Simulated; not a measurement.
# BaMoO3 (Pm-3m): heat capacity C_V against temperature, fitted and tested on a withheld row

System: BaMoO3 (Pm-3m), 1 Ba, 1 Mo and 3 O in the cell. Cell as run: a = 4.010, b = 4.010, c = 4.010 Å, angles 90.0, 90.0, 90.0°, 5 atoms. From the study “BaMoO3 (Pm-3m): from the cell to its phonons”.

Method: DFT PBEsol, scalar-relativistic, plane waves, PAW; PAW set soft_1. Settings shared by all rows: cutoff 420 eV, 12×12×12 k-mesh, 4×4×4 q-mesh, Methfessel-Paxton occupations, smearing width 0.2 eV, PAW set soft 1. This run has no spin polarisation, although Mo can carry a moment. Spin-orbit coupling is left out, which can matter for the heavy elements here. These are harmonic frequencies at zero temperature: anharmonic shifts, linewidths and thermal expansion are left out.

Harmonic thermodynamic functions per atom, from the density of states. Interpolated from a 4×4×4 q mesh.

Computed values, one withheld:

| temperature (K) | heat capacity C_V (J/mol-atom/K) |
| --- | --- |
| 0 | 0.00 |
| 50 | 3.37 |
| 100 | 8.61 |
| 200 | 16.16 |
| 300 | 19.96 |
| 400 | 21.84 |
| 500 | 22.86 |
| 600 | 23.45 |
| 700 | 23.83 |
| 800 | ? |
| 900 | 24.26 |
| 1000 | 24.38 |

Fit the rows given and predict the heat capacity C_V at temperature = 800 K.

**Law.** At high temperature the harmonic heat capacity approaches 3R as C_V = 3R (1 − Θ²/20T² + b/T⁴), a parabola in 1/T², with Θ the second-moment Debye temperature. Only rows above 0.85 × 3R are used. In symbols, C_V = c0 + c1 w + c2 w², w = 10⁴/T², with heat capacity C_V in J/mol-atom/K.

**Fit.** Least squares on 6 rows gives c0 = 24.9344, c1 = -56.3071 and c2 = 108.928.

| temperature (K) | w | computed | fit | computed − fit |
| --- | --- | --- | --- | --- |
| 400 | 0.0625 | 21.84 | 21.841 | -0.001 |
| 500 | 0.04 | 22.86 | 22.856 | 0.004 |
| 600 | 0.027778 | 23.45 | 23.454 | -0.004 |
| 700 | 0.020408 | 23.83 | 23.831 | -0.001 |
| 900 | 0.012346 | 24.26 | 24.256 | 0.004 |
| 1000 | 0.01 | 24.38 | 24.382 | -0.002 |

The intercept, 24.93, stands against 3R = 24.94 J/(mol K). From the linear term, Θ = √(−20 × 10⁴ c1 / c0) = 672 K.

**Prediction.** At temperature = 800 K, w = 0.015625, so the law predicts 24.081 J/mol-atom/K. The computed value is 24.08 J/mol-atom/K, within one unit of its last digit of the prediction. The row lies between fitted rows, so this is an interpolation. The miss is of the size of the rounding of the printed values.

Run time: 41 min on 4 threads of Arm Neoverse V1, shared host (DFPT phonons, PBEsol, BaMoO3, 5 atoms, k-mesh 12×12×12, cutoff 420 eV, q-mesh 4×4×4).

[Hosts, paths, dates, database ids (printed as entryN), source tags and the programs' standing remarks are cut or masked in the printed files.]
